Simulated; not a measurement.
# Magnetic state of Gd2MgIrO6 from several starts, part 2 of 3

Wanted: the moments of Gd2MgIrO6 and the energy of each order that was tried.

Plane-wave spin-polarised DFT; first run at PBEsol with U = 6 eV on Gd f and U = 2 eV on Ir d; each input names its own settings.

So far, largest site moment (μB): step 2 (order 1, typed as ferro ++++++) 6.85.

## (3) Order 2, typed as antiferro +−+−−+

Level of this step: PBEsol with U = 6 eV on Gd f and U = 2 eV on Ir d; plane-wave spin-polarised DFT, collinear, default PAW files, self-consistent single point.

Now an order with opposed moments, at the same cutoff and smearing.

To compare like with like, the orbital state of the lowest run so far is carried over.

File input.yaml:

```yaml
crystal:
  lattice:
    - [5.419812, 0.0, 0.0]
    - [0.0, 5.742518, 0.0]
    - [-5.396819, 0.0, 7.772886]
  atoms:
    - { symbol: Gd, position: [0.73219, 0.931655, 0.251277], spin: 7.0 }
    - { symbol: Gd, position: [0.73219, 0.568345, 0.751277], spin: -7.0 }
    - { symbol: Gd, position: [0.26781, 0.068345, 0.748723], spin: 7.0 }
    - { symbol: Gd, position: [0.26781, 0.431655, 0.248723], spin: -7.0 }
    - { symbol: Mg, position: [0.0, 0.0, 0.0] }
    - { symbol: Mg, position: [0.0, 0.5, 0.5] }
    - { symbol: Ir, position: [0.5, 0.5, 0.0], spin: -1.0 }
    - { symbol: Ir, position: [0.5, 0.0, 0.5], spin: 1.0 }
    - { symbol: O, position: [0.248018, 0.695193, 0.055757] }
    - { symbol: O, position: [0.248018, 0.804807, 0.555757] }
    - { symbol: O, position: [0.751982, 0.304807, 0.944243] }
    - { symbol: O, position: [0.751982, 0.195193, 0.444243] }
    - { symbol: O, position: [0.859239, 0.539481, 0.24785] }
    - { symbol: O, position: [0.859239, 0.960519, 0.74785] }
    - { symbol: O, position: [0.140761, 0.460519, 0.75215] }
    - { symbol: O, position: [0.140761, 0.039481, 0.25215] }
    - { symbol: O, position: [0.370675, 0.199413, 0.05787] }
    - { symbol: O, position: [0.370675, 0.300587, 0.55787] }
    - { symbol: O, position: [0.629325, 0.800587, 0.94213] }
    - { symbol: O, position: [0.629325, 0.699413, 0.44213] }
magnetization:
  spin_polarized: true
kpoints:
  mp_grid: { grid: [6, 6, 4] }
hamiltonian:
  xc: pbesol
  hubbard:
    occupation_matrices:
      a0_more:
        matrix:
          - [0.998, 0.0, 0.0, 0.0, 0.0, 0.0, 0.0]
          - [0.0, 0.998, 0.0, 0.0, 0.0, 0.0, 0.0]
          - [0.0, 0.0, 0.998, 0.0, 0.0, 0.0, 0.0]
          - [0.0, 0.0, 0.0, 0.998, 0.0, 0.0, 0.0]
          - [0.0, 0.0, 0.0, 0.0, 0.998, 0.0, 0.0]
          - [0.0, 0.0, 0.0, 0.0, 0.0, 0.998, 0.0]
          - [0.0, 0.0, 0.0, 0.0, 0.0, 0.0, 0.998]
      a0_less:
        matrix:
          - [0.0059, 0.0, 0.0003, 0.0013, 0.0008, 0.0001, 0.0]
          - [0.0, 0.0077, -0.0025, -0.0001, -0.0001, -0.0019, -0.0026]
          - [0.0003, -0.0025, 0.0091, 0.0004, 0.0001, -0.0014, 0.0003]
          - [0.0013, -0.0001, 0.0004, 0.0074, 0.0036, 0.0004, -0.0003]
          - [0.0008, -0.0001, 0.0001, 0.0036, 0.0108, 0.0, 0.0003]
          - [0.0001, -0.0019, -0.0014, 0.0004, 0.0, 0.0103, -0.0006]
          - [0.0, -0.0026, 0.0003, -0.0003, 0.0003, -0.0006, 0.0085]
      a1_more:
        matrix:
          - [0.998, 0.0, 0.0, 0.0, 0.0, 0.0, 0.0]
          - [0.0, 0.998, 0.0, 0.0, 0.0, 0.0, 0.0]
          - [0.0, 0.0, 0.998, 0.0, 0.0, 0.0, 0.0]
          - [0.0, 0.0, 0.0, 0.998, 0.0, 0.0, 0.0]
          - [0.0, 0.0, 0.0, 0.0, 0.998, 0.0, 0.0]
          - [0.0, 0.0, 0.0, 0.0, 0.0, 0.998, 0.0]
          - [0.0, 0.0, 0.0, 0.0, 0.0, 0.0, 0.998]
      a1_less:
        matrix:
          - [0.0059, 0.0, -0.0003, 0.0013, -0.0008, 0.0001, 0.0]
          - [0.0, 0.0077, 0.0025, -0.0001, 0.0001, -0.0019, 0.0026]
          - [-0.0003, 0.0025, 0.0091, -0.0004, 0.0001, 0.0014, 0.0003]
          - [0.0013, -0.0001, -0.0004, 0.0074, -0.0036, 0.0004, 0.0003]
          - [-0.0008, 0.0001, 0.0001, -0.0036, 0.0108, 0.0, 0.0003]
          - [0.0001, -0.0019, 0.0014, 0.0004, 0.0, 0.0103, 0.0006]
          - [0.0, 0.0026, 0.0003, 0.0003, 0.0003, 0.0006, 0.0085]
      a2_more:
        matrix:
          - [0.998, 0.0, 0.0, 0.0, 0.0, 0.0, 0.0]
          - [0.0, 0.998, 0.0, 0.0, 0.0, 0.0, 0.0]
          - [0.0, 0.0, 0.998, 0.0, 0.0, 0.0, 0.0]
          - [0.0, 0.0, 0.0, 0.998, 0.0, 0.0, 0.0]
          - [0.0, 0.0, 0.0, 0.0, 0.998, 0.0, 0.0]
          - [0.0, 0.0, 0.0, 0.0, 0.0, 0.998, 0.0]
          - [0.0, 0.0, 0.0, 0.0, 0.0, 0.0, 0.998]
      a2_less:
        matrix:
          - [0.0059, 0.0, 0.0003, 0.0013, 0.0008, 0.0001, 0.0]
          - [0.0, 0.0077, -0.0025, -0.0001, -0.0001, -0.0019, -0.0026]
          - [0.0003, -0.0025, 0.0091, 0.0004, 0.0001, -0.0014, 0.0003]
          - [0.0013, -0.0001, 0.0004, 0.0074, 0.0036, 0.0004, -0.0003]
          - [0.0008, -0.0001, 0.0001, 0.0036, 0.0108, 0.0, 0.0003]
          - [0.0001, -0.0019, -0.0014, 0.0004, 0.0, 0.0103, -0.0006]
          - [0.0, -0.0026, 0.0003, -0.0003, 0.0003, -0.0006, 0.0085]
      a3_more:
        matrix:
          - [0.998, 0.0, 0.0, 0.0, 0.0, 0.0, 0.0]
          - [0.0, 0.998, 0.0, 0.0, 0.0, 0.0, 0.0]
          - [0.0, 0.0, 0.998, 0.0, 0.0, 0.0, 0.0]
          - [0.0, 0.0, 0.0, 0.998, 0.0, 0.0, 0.0]
          - [0.0, 0.0, 0.0, 0.0, 0.998, 0.0, 0.0]
          - [0.0, 0.0, 0.0, 0.0, 0.0, 0.998, 0.0]
          - [0.0, 0.0, 0.0, 0.0, 0.0, 0.0, 0.998]
      a3_less:
        matrix:
          - [0.0059, 0.0, -0.0003, 0.0013, -0.0008, 0.0001, 0.0]
          - [0.0, 0.0077, 0.0025, -0.0001, 0.0001, -0.0019, 0.0026]
          - [-0.0003, 0.0025, 0.0091, -0.0004, 0.0001, 0.0014, 0.0003]
          - [0.0013, -0.0001, -0.0004, 0.0074, -0.0036, 0.0004, 0.0003]
          - [-0.0008, 0.0001, 0.0001, -0.0036, 0.0108, 0.0, 0.0003]
          - [0.0001, -0.0019, 0.0014, 0.0004, 0.0, 0.0103, 0.0006]
          - [0.0, 0.0026, 0.0003, 0.0003, 0.0003, 0.0006, 0.0085]
      a6_more:
        matrix:
          - [0.5964, 0.2248, 0.0661, -0.0272, -0.0274]
          - [0.2248, 0.8528, -0.0323, 0.0054, 0.0291]
          - [0.0661, -0.0323, 0.9262, 0.0626, -0.134]
          - [-0.0272, 0.0054, 0.0626, 0.8889, 0.1891]
          - [-0.0274, 0.0291, -0.134, 0.1891, 0.5885]
      a6_less:
        matrix:
          - [0.5566, 0.1982, -0.0458, -0.0619, -0.0077]
          - [0.1982, 0.8071, -0.1242, -0.0204, 0.0496]
          - [-0.0458, -0.1242, 0.5023, -0.067, -0.0603]
          - [-0.0619, -0.0204, -0.067, 0.8295, 0.2145]
          - [-0.0077, 0.0496, -0.0603, 0.2145, 0.563]
      a7_more:
        matrix:
          - [0.5964, 0.2248, -0.0661, -0.0272, 0.0274]
          - [0.2248, 0.8528, 0.0323, 0.0054, -0.0291]
          - [-0.0661, 0.0323, 0.9262, -0.0626, -0.134]
          - [-0.0272, 0.0054, -0.0626, 0.8889, -0.1891]
          - [0.0274, -0.0291, -0.134, -0.1891, 0.5885]
      a7_less:
        matrix:
          - [0.5566, 0.1982, 0.0458, -0.0619, 0.0077]
          - [0.1982, 0.8071, 0.1242, -0.0204, -0.0496]
          - [0.0458, 0.1242, 0.5023, 0.067, -0.0603]
          - [-0.0619, -0.0204, 0.067, 0.8295, -0.2145]
          - [0.0077, -0.0496, -0.0603, -0.2145, 0.563]
    sites:
      - { site: 0, l: f, u_eff: 6.0, starting_ns: [{ spin: up, occupation_matrix: a0_more }, { spin: down, occupation_matrix: a0_less }] }
      - { site: 1, l: f, u_eff: 6.0, starting_ns: [{ spin: up, occupation_matrix: a1_less }, { spin: down, occupation_matrix: a1_more }] }
      - { site: 2, l: f, u_eff: 6.0, starting_ns: [{ spin: up, occupation_matrix: a2_more }, { spin: down, occupation_matrix: a2_less }] }
      - { site: 3, l: f, u_eff: 6.0, starting_ns: [{ spin: up, occupation_matrix: a3_less }, { spin: down, occupation_matrix: a3_more }] }
      - { site: 6, l: d, u_eff: 2.0, starting_ns: [{ spin: up, occupation_matrix: a6_less }, { spin: down, occupation_matrix: a6_more }] }
      - { site: 7, l: d, u_eff: 2.0, starting_ns: [{ spin: up, occupation_matrix: a7_more }, { spin: down, occupation_matrix: a7_less }] }
    projectors: ortho-atomic
scf:
  occupations: { method: fermi_dirac, width: 0.02 }
  lower_state_search: "off"
checkpoint:
  write: ground.run
  compress: false
  write_wavefunctions: false
  write_every: 100000
```

Started as:

```bash
$ dft run input.yaml --threads 32 --pin off --max-ram 92160MiB --backend cuda --events-out ev --progress --plain --runs-dir out --max-vram 78GiB
```

Numbers of over 12 decimals in the logs are rounded to 6 here.

What it wrote:

```text
[...]
Crystal: 20 atoms, lattice volume = 241.918 Å³
Basis set: ecut = 420 eV, 4733 PW (Γ)
Bands: 137, of which v1, the nominal top of the filled ones, is band 99 counted from 1 (98 counted from 0)
Symmetry: 2 space group operations
[...]
k-points: 76 of 144
[...]
Starting moments: Σ|m| = 30 μB on 6 of 20 sites
Starting magnetic order: altermagnet, d-wave, bulk spin-momentum locking; spin-degenerate plane through Γ normal to [0 1 0] of the run's lattice
[...]
SCF iter   1: F=—  HF=-71085.231954 eV  |F-HF|=—  |Δ(HF+E_count)|=         —  Δρ=5.58e-2 (↑5.58e-2 ↓5.58e-2)  dr2=3.50e1  dr2_m=1.15e0  M=0.000 μB ∫|m|=29.292 μB  β_m=0.30  ethr=3.10e-3  ⟨swp⟩=6.0  Hψ=68691  notcnv=0  defer=1905
[...]
SCF iter   2: F=—  HF=-71081.127050 eV  |F-HF|=—  |Δ(HF+E_count)|=    4.10e0  Δρ=4.05e-2 (↑4.05e-2 ↓4.05e-2)  dr2=5.23e0  dr2_m=1.83e0  M=0.000 μB ∫|m|=30.083 μB  β_m=0.30  ethr=3.10e-3  ⟨swp⟩=3.0  Hψ=41531  notcnv=0  defer=2734
[...]
SCF iter   7: F=—  HF=-71080.556502 eV  |F-HF|=—  |Δ(HF+E_count)|=   1.72e-2  Δρ=7.02e-3 (↑7.02e-3 ↓7.02e-3)  dr2=1.87e-3  dr2_m=1.09e-1  M=-0.000 μB ∫|m|=30.064 μB  β_m=0.30  ethr=9.40e-6  ⟨swp⟩=2.0  Hψ=30104  notcnv=0  defer=5014
[...]
spin-set hold released at iteration 7 (site moments contracting): the magnetisation degrees of freedom join the quasi-Newton model from the next iteration; the mixer history was flushed
SCF iter   8: F=—  HF=-71080.565595 eV  |F-HF|=—  |Δ(HF+E_count)|=   9.09e-3  Δρ=5.00e-3 (↑5.00e-3 ↓5.00e-3)  dr2=9.64e-4  dr2_m=5.51e-2  M=-0.000 μB ∫|m|=30.069 μB  β_m=0.65  ethr=9.43e-7  ⟨swp⟩=2.0  Hψ=31012  notcnv=0  defer=5014
[...]
SCF iter  12: F=—  HF=-71080.575245 eV  |F-HF|=—  |Δ(HF+E_count)|=   2.67e-4  Δρ=1.84e-4 (↑1.84e-4 ↓1.84e-4)  dr2=6.44e-5  dr2_m=4.01e-5  M=-0.000 μB ∫|m|=30.083 μB  β_m=0.96  ethr=5.64e-8  ⟨swp⟩=2.0  Hψ=30892  notcnv=0  defer=5014
[...]
SCF iter  20: F=—  HF=-71080.576378 eV  |F-HF|=—  |Δ(HF+E_count)|=   1.41e-6  Δρ=1.06e-5 (↑1.06e-5 ↓1.06e-5)  dr2=8.35e-7  dr2_m=6.95e-8  M=-0.000 μB ∫|m|=30.082 μB  β_m=0.90  ethr=5.79e-10  ⟨swp⟩=3.0  Hψ=35382  notcnv=0  defer=5014
[...]
SCF iter  22: F=-71080.576378 eV  HF=-71080.576378 eV  |F-HF|=3.90e-9  |Δ(HF+E_count)|=   2.15e-8  Δρ=1.20e-6 (↑1.20e-6 ↓1.20e-6)  dr2=6.93e-9  dr2_m=1.09e-9  M=-0.000 μB ∫|m|=30.082 μB  ethr=5.05e-11  ⟨swp⟩=3.0  Hψ=51216  notcnv=0
SCF 1 converged in 22 iterations: F = -71080.576378 eV  dr2 = 6.93e-9
[...]
SCF converged after 22 iterations
Magnetization: -0.0000 μB (99.0000 up, 99.0000 down)
Absolute magnetization: 30.0956 μB (∫|ρ↑−ρ↓|, with the PAW one-centre terms)
[...]
Per-site moments (μB) at R_I (Å): [(6.857289, 0.946602), (-6.857289, 0.946602), (6.857289, 0.946602), (-6.857289, 0.946602), (3.4911111092003535e-5, 0.850414), (-3.491024900407855e-5, 0.850414), (-0.416776, 0.838727), (0.416776, 0.838727), (-0.00848968, 0.847566), (0.00848966, 0.847566), (-0.00848968, 0.847566), (0.00848966, 0.847566), (-0.045734, 0.838727), (0.045734, 0.838727), (-0.045734, 0.838727), (0.045734278572 [...]
Free energy (F): -71080.576378 eV
[...]
Internal energy: -71080.576336 eV  (E = F + TS)
E sigma→0 (E₀):  -71080.576357 eV
Entropy (-TS):   -0.000043 eV (-0.002 meV/atom)
Fermi energy:    12.722171 eV
[...]
--- Specified on-site occupations, and those of the state reported ---
  electrons in the specified blocks: 42.4054 specified, 42.4257 found
  site 6 (l=d) ↑: largest change of an orbital's occupation 0.0644; electrons 3.2585 specified, 3.2702 found; spectral distance 0.0188
  site 7 (l=d) ↓: largest change of an orbital's occupation 0.0644; electrons 3.2585 specified, 3.2702 found; spectral distance 0.0188
[...]
site 1 (l=f) ↓: largest change of an orbital's occupation 0.0011; electrons 6.9860 specified, 6.9921 found; spectral distance 0.0024
[...]
site 0 (l=f) ↑: largest change of an orbital's occupation 0.0011; electrons 6.9860 specified, 6.9921 found; spectral distance 0.0024
[...]
and 4 further, of a largest change up to 0.0005
Occupation matrices written to <dir>
```

Run time: 6.8 s. Hardware: 1 × NVIDIA GB200 with 32 threads of Arm Neoverse V2, shared host; peak memory 1.9 GiB; 100 s of CPU time.

Site moment by atom:

| atom | site moment (μB) |
| --- | --- |
| Gd1 | 6.86 |
| Gd2 | -6.86 |
| Gd3 | 6.86 |
| Gd4 | -6.86 |
| Mg5 | 0.00 |
| Mg6 | 0.00 |
| Ir7 | -0.42 |
| Ir8 | 0.42 |
| O9 | -0.01 |
| O10 | 0.01 |
| O11 | -0.01 |
| O12 | 0.01 |
| O13 | -0.05 |
| O14 | 0.05 |
| O15 | -0.05 |
| O16 | 0.05 |
| O17 | -0.06 |
| O18 | 0.06 |
| O19 | -0.06 |
| O20 | 0.06 |

The run ends antiferromagnetic, with moments up to 6.86 μB, 0.0978 meV an atom above the first run in free energy.

## (4) Order 3, typed as antiferro +−+−+−

A self-consistent run from these starting moments shows which magnetic state they lead to.

To compare like with like, the orbital state of the lowest run so far is carried over.

input.yaml, as its differences from that of step 3:

```diff
@@ -12,4 +12,4 @@
     - { symbol: Mg, position: [0.0, 0.5, 0.5] }
-    - { symbol: Ir, position: [0.5, 0.5, 0.0], spin: -1.0 }
-    - { symbol: Ir, position: [0.5, 0.0, 0.5], spin: 1.0 }
+    - { symbol: Ir, position: [0.5, 0.5, 0.0], spin: 1.0 }
+    - { symbol: Ir, position: [0.5, 0.0, 0.5], spin: -1.0 }
     - { symbol: O, position: [0.248018, 0.695193, 0.055757] }
@@ -139,4 +139,4 @@
       - { site: 3, l: f, u_eff: 6.0, starting_ns: [{ spin: up, occupation_matrix: a3_less }, { spin: down, occupation_matrix: a3_more }] }
-      - { site: 6, l: d, u_eff: 2.0, starting_ns: [{ spin: up, occupation_matrix: a6_less }, { spin: down, occupation_matrix: a6_more }] }
-      - { site: 7, l: d, u_eff: 2.0, starting_ns: [{ spin: up, occupation_matrix: a7_more }, { spin: down, occupation_matrix: a7_less }] }
+      - { site: 6, l: d, u_eff: 2.0, starting_ns: [{ spin: up, occupation_matrix: a6_more }, { spin: down, occupation_matrix: a6_less }] }
+      - { site: 7, l: d, u_eff: 2.0, starting_ns: [{ spin: up, occupation_matrix: a7_less }, { spin: down, occupation_matrix: a7_more }] }
     projectors: ortho-atomic
```

What it wrote:

```text
[...]
Crystal: 20 atoms, lattice volume = 241.918 Å³
Basis set: ecut = 420 eV, 4733 PW (Γ)
Bands: 137, of which v1, the nominal top of the filled ones, is band 99 counted from 1 (98 counted from 0)
Symmetry: 2 space group operations
[...]
k-points: 76 of 144
[...]
Free energy (F): -71080.553514 eV
[...]
Internal energy: -71080.553370 eV  (E = F + TS)
E sigma→0 (E₀):  -71080.553442 eV
Entropy (-TS):   -0.000144 eV (-0.007 meV/atom)
Fermi energy:    12.746471 eV
[...]
--- Specified on-site occupations, and those of the state reported ---
  electrons in the specified blocks: 42.4054 specified, 42.4137 found
[...]
and 4 further, of a largest change up to 0.0011
Occupation matrices written to <dir>
[key lines of the parts left out:]
SCF converged after 30 iterations
Magnetization: -0.0000 μB (99.0000 up, 99.0000 down)
```

It took 9.2 s on 1 × NVIDIA GB200 with 32 threads; peak memory 1.8 GiB; 2.4 min of CPU time.

Site moment by atom:

| atom | site moment (μB) |
| --- | --- |
| Gd1 | 6.86 |
| Gd2 | -6.86 |
| Gd3 | 6.86 |
| Gd4 | -6.86 |
| Mg5 | 0.00 |
| Mg6 | 0.00 |
| Ir7 | 0.42 |
| Ir8 | -0.42 |
| O9 | 0.00 |
| O10 | 0.00 |
| O11 | 0.00 |
| O12 | 0.00 |
| O13 | 0.06 |
| O14 | -0.06 |
| O15 | 0.06 |
| O16 | -0.06 |
| O17 | 0.06 |
| O18 | -0.06 |
| O19 | 0.06 |
| O20 | -0.06 |

The run ends antiferromagnetic, with moments up to 6.86 μB, 1.24 meV an atom above the first run in free energy.

(Part 2 of 3 ends here.)

[Logs and program files are shortened in this print: banners, set-up blocks, solver, clock and traceback lines can be left out without a mark of their own.]

[Logs are printed without paths, hosts, clocks, repeated set-up lines and the standing remarks that a program may print on its own settings, such as how far it seeks lower states.]

[Hosts, paths, dates, database ids (printed as entryN), source tags and the programs' standing remarks are cut or masked in the printed files.]

[Where a cell is said to come from a database of computed structures, the database is the Materials Project.]
